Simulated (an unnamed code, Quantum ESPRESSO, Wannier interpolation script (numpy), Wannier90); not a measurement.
# YTe: intrinsic spin Hall effect, part 2 of 2

How well does YTe turn a charge current into a spin current?

Quantum ESPRESSO and Wannier90; PBE, plane waves, spinors with spin–orbit coupling; Wannier interpolation.

So far. Step 2 (The state with spin–orbit coupling): The run, held to time reversal, converged; its Fermi energy lies at 12.78 eV on this program's zero.

The database entry behind the starting cell differs from later determinations by our own check (0.1 to 0.3 % short, probably kX units), so it need not match the best structure at ambient conditions.

## (7) Check of the interpolation

Level of this step: PBE plane-wave DFT on spinors with spin-orbit coupling, PseudoDojo norm-conserving fully relativistic potentials; Wannier interpolation (Wannier90).

Before any sum the model is held against the path.

w.win

```
(the same file with)
geninterp = true
```

The run is started by

```sh
> OMP_NUM_THREADS=1 postw90.x w > geninterp.out
```

The log of the run:

```text
[excerpt: banners, tables of k-points and intermediate centres left out]
                                    SYSTEM
                                    ------
                              Lattice Vectors (Ang)
                    a_1     0.000000   3.040000   3.040000
                    a_2     3.040000   0.000000   3.040000
                    a_3     3.040000   3.040000   0.000000
                   Unit Cell Volume:      56.18893  (Ang^3)
                        Reciprocal-Space Vectors (Ang^-1)
                    b_1    -1.033419   1.033419   1.033419
                    b_2     1.033419  -1.033419   1.033419
                    b_3     1.033419   1.033419  -1.033419
 *----------------------------------------------------------------------------*
 |   Site       Fractional Coordinate          Cartesian Coordinate (Ang)     |
 +----------------------------------------------------------------------------+
 | y    1   0.50000   0.50000   0.50000   |    3.04000   3.04000   3.04000    |
 | te   1   0.00000   0.00000   0.00000   |    0.00000   0.00000   0.00000    |
 *----------------------------------------------------------------------------*
 *-------------------------------- POSTW90 -----------------------------------*
 |  Number of Wannier Functions               :                20             |
 |  Number of electrons per state             :                 1             |
 |  Scissor shift applied to conduction bands :             0.000             |
 |  Number of valence bands                   :       not defined             |
 |  Fermi energy (eV)                         :             0.000             |
 |  Output verbosity (1=low, 5=high)          :                 1             |
 |  Timing Level (1=low, 5=high)              :                 1             |
[... cut ...]
 |  Global interpolation k-points defined     :                 F             |
 *----------------------------------------------------------------------------*
 *----------------------------------------------------------------------------*
 *------------------------Generic Band Interpolation--------------------------*
 |  Compute Properties at given k-points      :                 T             |
 |  Calculate band gradients                  :                 F             |
 |  Write data into a single file             :                 T             |
 *----------------------------------------------------------------------------*
 *---------------------------------- K-MESH ----------------------------------*
 +----------------------------------------------------------------------------+
 |                    Distance to Nearest-Neighbour Shells                    |
 |                    ------------------------------------                    |
 |          Shell             Distance (Ang^-1)          Multiplicity         |
 |          -----             -----------------          ------------         |
 +----------------------------------------------------------------------------+
 | The b-vectors are chosen automatically                                     |
 | The following shells are used:                       1                     |
 +----------------------------------------------------------------------------+
 |                        Shell   # Nearest-Neighbours                        |
 |                        -----   --------------------                        |
 |                          1               8                                 |
 +----------------------------------------------------------------------------+
 | Completeness relation is fully satisfied [Eq. (B1), PRB 56, 12847 (1997)]  |
 +----------------------------------------------------------------------------+
 |                  b_k Vectors (Ang^-1) and Weights (Ang^2)                  |
 |                  ----------------------------------------                  |
 |            No.         b_k(x)      b_k(y)      b_k(z)        w_b           |
 |            ---        --------------------------------     --------        |
 +----------------------------------------------------------------------------+
 |                           b_k Directions (Ang^-1)                          |
 |                           -----------------------                          |
 |            No.           x           y           z                         |
 |            ---        --------------------------------                     |
 +----------------------------------------------------------------------------+
 Reading restart information from file w.chk :
 written on   at 20:29:15 ... done
 *---------------------------------------------------------------------------*
 |                      Generic Band Interpolation routines                  |
 *---------------------------------------------------------------------------*
 |                                All done.                                  |
 *---------------------------------------------------------------------------*
 *===========================================================================*
 *===========================================================================*
 All done: postw90 exiting
```

Wannier model against the run's bands. Electronic bands along the path, in eV, zero at the Fermi level; # counts the bands kept:

```csv
point,#5,#6,#7,#8,#9,#10,#11,#12
Γ,-1.94,-1.94,-0.33,-0.33,-0.33,-0.33,-0.28,-0.28
halfway,-2.88,-2.88,-1.31,-1.31,0.72,0.72,1.74,1.75
X,-3.12,-3.12,-1.98,-1.98,1.23,1.23,2.54,2.54
halfway,-3.48,-3.36,-1.55,-1.52,1.63,1.64,2.43,2.46
U,-3.80,-3.77,-0.55,-0.51,2.11,2.12,2.36,2.37
halfway,-4.25,-4.12,0.72,0.79,0.86,0.89,2.44,2.47
K,-3.81,-3.79,-0.53,-0.42,2.07,2.12,2.31,2.36
halfway,-3.71,-3.63,0.34,0.37,0.89,1.12,1.19,1.33
Γ,-1.94,-1.94,-0.33,-0.33,-0.33,-0.33,-0.28,-0.28
halfway,-3.32,-3.32,0.19,0.19,0.50,0.50,0.51,0.51
L,-4.04,-4.04,1.76,1.77,1.79,1.80,1.91,1.92
```

The same for DFT:

```csv
point,#5,#6,#7,#8,#9,#10,#11,#12
Γ,-1.94,-1.94,-0.33,-0.33,-0.33,-0.33,-0.28,-0.28
X,-3.12,-3.12,-1.98,-1.98,1.23,1.23,1.52,1.52
U,-3.83,-3.83,-0.53,-0.53,2.03,2.03,2.17,2.17
K,-3.83,-3.83,-0.53,-0.53,2.03,2.03,2.17,2.17
Γ,-1.94,-1.94,-0.33,-0.33,-0.33,-0.33,-0.28,-0.28
L,-4.04,-4.04,1.56,1.56,1.75,1.75,1.77,1.77
```

This step gave:

```
miss along the path near the Fermi energy, r.m.s.  : 0.0642 eV
miss along the path near the Fermi energy, largest : 0.2876 eV
```

## (8) Sums over the zone

Now the model is summed over the zone. Several meshes show the convergence; the finer ones use the symmetry of the state to skip equivalent points.

A script takes Wannier90's subspace and gauge as they are, with no iterations of its own, and reads the exact spin matrices. Pairs of states closer than 0.02 eV are damped in the spin and orbital sums (the key broadening serves the optics alone). Meshes are rounded to multiples of the Wannier mesh, and the results are averaged over the point group, which imposes its zeros and equalities. 

berry.in

```
seed = w
model = wannier90
reduce_mesh = true
fermi_energy = 12.78245
temperature = 300
threads = 2
electrons = 9
meshes = 28 28 28  60 60 60  88 88 88
outer_window = -0.74 23.53
frozen_window = -0.74 14.2
broadening = 0.05
```

The run is started by

```sh
> python berry.py berry.in
```

The log of the run:

```text
Wannier interpolation of Berry-phase quantities

 bands 32, functions 20, k-points 64 (4 4 4), neighbours 8
 states in the outer window: 26 to 30; frozen: 8 to 18
 subspace: Omega_I = 36.8142 A^2 [...]; least singular value of the projections 8.80e-03; [...]; share on the trial orbitals 0.8896
 total spread 60.8002 A^2
   n      centre (A)                     spread (A^2)
   1    4.0048    2.6112    2.0701    10.1872
   2    4.0156    3.4730    2.0677    10.1917
   3    3.0506    3.0357    3.0052     1.9268
   4    3.0499    3.0441    3.0060     1.9247
   5    3.0348    3.0390    3.0466     2.4282
   6    3.0318    3.0410    3.0468     2.4251
[...]
sums are averaged over 96 operations of the point group (48 with time reversal)
 Fermi level of the model for 9 electrons at 300 K: 12.7775 eV (-5 meV from the typed one)
 model ready after 2 s

 anomalous Hall conductivity at the Fermi level (S/cm)
   mesh            T = 0: yz          zx          xy    |  T: yz          zx          xy       seconds   points summed
   28   28   28          0.0         0.0         0.0  |         0.0         0.0         0.0       7.7     21952
   60   60   60          0.0         0.0         0.0  |         0.0         0.0         0.0       2.8      7680
   88   88   88          0.0         0.0         0.0  |         0.0         0.0         0.0       7.2     20992
 mesh 28 28 28: spin Hall z:xy x:yz y:zx    -123.0    -123.0    -123.0; orbital     230.1     230.1     230.1; Nernst   0.000   0.000   0.000
 mesh 60 60 60: spin Hall z:xy x:yz y:zx    -131.9    -131.9    -131.9; orbital     243.1     243.1     243.1; Nernst   0.000   0.000   0.000
 mesh 88 88 88: spin Hall z:xy x:yz y:zx    -129.8    -129.8    -129.8; orbital     241.9     241.9     241.9; Nernst   0.000   0.000   0.000
 largest part removed by the averaging on the shifted mesh 28 28 28 (noise of model and mesh): ahc 24, shc 106, ohc 63

 at the Fermi level, T = 300 K: states below 9.000, density of states 1.096 /eV a cell
[...]
plasma energies xx yy zz (eV):    5.948    5.948    5.948
[...]
spin Hall conductivity ((hbar/e) S/cm); rows current, columns field
   x         0.0        0.0        0.0
             0.0        0.0     -129.8
             0.0      129.8        0.0
   y         0.0        0.0      129.8
             0.0        0.0        0.0
          -129.8        0.0        0.0
   z         0.0     -129.8        0.0
           129.8        0.0        0.0
             0.0        0.0        0.0
 orbital (atom-centred) Hall conductivity ((hbar/e) S/cm); rows current, columns field
   x         0.0        0.0        0.0
             0.0        0.0      241.9
             0.0     -241.9        0.0
   y         0.0        0.0     -241.9
             0.0        0.0        0.0
           241.9        0.0        0.0
   z         0.0      241.9        0.0
          -241.9        0.0        0.0
             0.0        0.0        0.0
[...]
done after 20 s
```

The job ended after 20 s (2 threads; peak memory 0.16 GiB; 39 s of CPU time).

The model misses the run's bands near the Fermi energy by more than 50 meV r.m.s. or 400 meV, so its sums are not taken as properties.

Numbers from this step:

```yaml
least_singular_value_of_the_projections: 0.008798
miss_along_the_path_near_the_fermi_energy_r_m_s: 0.0642 eV
miss_along_the_path_near_the_fermi_energy_largest: 0.2876 eV
```

## (9) Spin Hall conductivity by postw90

postw90 gives one component by its own formula, as a check of size and sign.

w.win

```
(the same file with)
berry = true
berry_task = shc
shc_method = qiao
berry_kmesh = 24 24 24
shc_alpha = 1
shc_beta = 2
shc_gamma = 3
kubo_adpt_smr = false
kubo_smr_fixed_en_width = 0.05
fermi_energy_min = 11.7825
fermi_energy_max = 13.7825
fermi_energy_step = 0.1
```

The run is started by

```sh
> OMP_NUM_THREADS=1 mpirun -n 2 postw90.x w > shc.out
```

The log of the run:

```text
[excerpt: banners, tables of k-points and intermediate centres left out]
                                    SYSTEM
                                    ------
                              Lattice Vectors (Ang)
                    a_1     0.000000   3.040000   3.040000
                    a_2     3.040000   0.000000   3.040000
                    a_3     3.040000   3.040000   0.000000
                   Unit Cell Volume:      56.18893  (Ang^3)
                        Reciprocal-Space Vectors (Ang^-1)
                    b_1    -1.033419   1.033419   1.033419
                    b_2     1.033419  -1.033419   1.033419
                    b_3     1.033419   1.033419  -1.033419
 *----------------------------------------------------------------------------*
 |   Site       Fractional Coordinate          Cartesian Coordinate (Ang)     |
 +----------------------------------------------------------------------------+
 | y    1   0.50000   0.50000   0.50000   |    3.04000   3.04000   3.04000    |
 | te   1   0.00000   0.00000   0.00000   |    0.00000   0.00000   0.00000    |
 *----------------------------------------------------------------------------*
 *-------------------------------- POSTW90 -----------------------------------*
 |  Number of Wannier Functions               :                20             |
 |  Number of electrons per state             :                 1             |
 |  Scissor shift applied to conduction bands :             0.000             |
 |  Number of valence bands                   :       not defined             |
 |  Fermi energy     :      21 steps from   11.783 to   13.783 eV             |
 |  Output verbosity (1=low, 5=high)          :                 1             |
 |  Timing Level (1=low, 5=high)              :                 1             |
[... cut ...]
 | Completeness relation is fully satisfied [Eq. (B1), PRB 56, 12847 (1997)]  |
 +----------------------------------------------------------------------------+
 |                  b_k Vectors (Ang^-1) and Weights (Ang^2)                  |
 |                  ----------------------------------------                  |
 |            No.         b_k(x)      b_k(y)      b_k(z)        w_b           |
 |            ---        --------------------------------     --------        |
 +----------------------------------------------------------------------------+
 |                           b_k Directions (Ang^-1)                          |
 |                           -----------------------                          |
 |            No.           x           y           z                         |
 |            ---        --------------------------------                     |
 +----------------------------------------------------------------------------+
 Reading restart information from file w.chk :
 written on   at 20:29:15 ... done
 Reading overlaps from w.mmn in get_AA_R
 Computed and read Wannier centres different. This can happen for guiding_centres=T
 Reading spin matrices from w.spn in get_SS_R : Created
 Reading spin matrices from w.spn in get_SHC_R : Created
 Reading overlaps from w.mmn in get_SHC_R
 Properties calculated in module  b e r r y
   * Spin Hall Conductivity
     Qiao's SHC (Phys.Rev.B 98.214402)
     Fermi energy scan
 Calculation started
   k-points       wall      diff
 Interpolation grid: 24 24 24
 Using fixed smearing
       fixed smearing width    0.050 eV
 Output data files related to Spin Hall conductivity:
   * w-shc-fermiscan.dat
 All done: postw90 exiting
```

T = 0 K, mesh [24, 24, 24]; the frozen window ends at +1.4 eV, and values beyond are untested. Spin Hall conductivity, z:xy against shift of the Fermi energy, zero at the Fermi energy typed for the model:

```csv
shift of the Fermi energy (eV),"spin Hall conductivity, z:xy ((hbar/e) S/cm)"
-1.000,-7.1
-0.900,3.3
-0.800,-7.6
-0.700,-6.7
-0.600,-0.9
-0.500,8.2
-0.400,3.7
-0.300,-56.5
-0.200,16.8
-0.100,22.4
0.000,-121
0.100,-102
0.200,-237
0.300,-170
0.400,-98.8
0.500,-266
0.600,-236
0.700,-211
0.800,-197
0.900,-284
1.000,-478
```

The scan is centred on the Fermi energy typed for the model. At zero temperature and on this coarse mesh it is a rough check.

## (10) Outcome

```
Hall conductivities : none obtained
```

**Reading.** No Hall value is taken from this chain: the model missed its limits, as told above.

[Logs and program files are shortened in this print: banners, set-up blocks, solver, clock and traceback lines can be left out without a mark of their own.]

[Logs are printed without paths, hosts, clocks, repeated set-up lines and the standing remarks that a program may print on its own settings, such as how far it seeks lower states.]

[Hosts, paths, dates, database ids (printed as entryN), source tags and the programs' standing remarks are cut or masked in the printed files.]

[Where a cell is said to come from a database of computed structures, the database is the Materials Project.]

[Lattice constants of own cells that a recipe calls measured were typed without a cited source.]

[This study's Quantum ESPRESSO runs used version 7.5.]
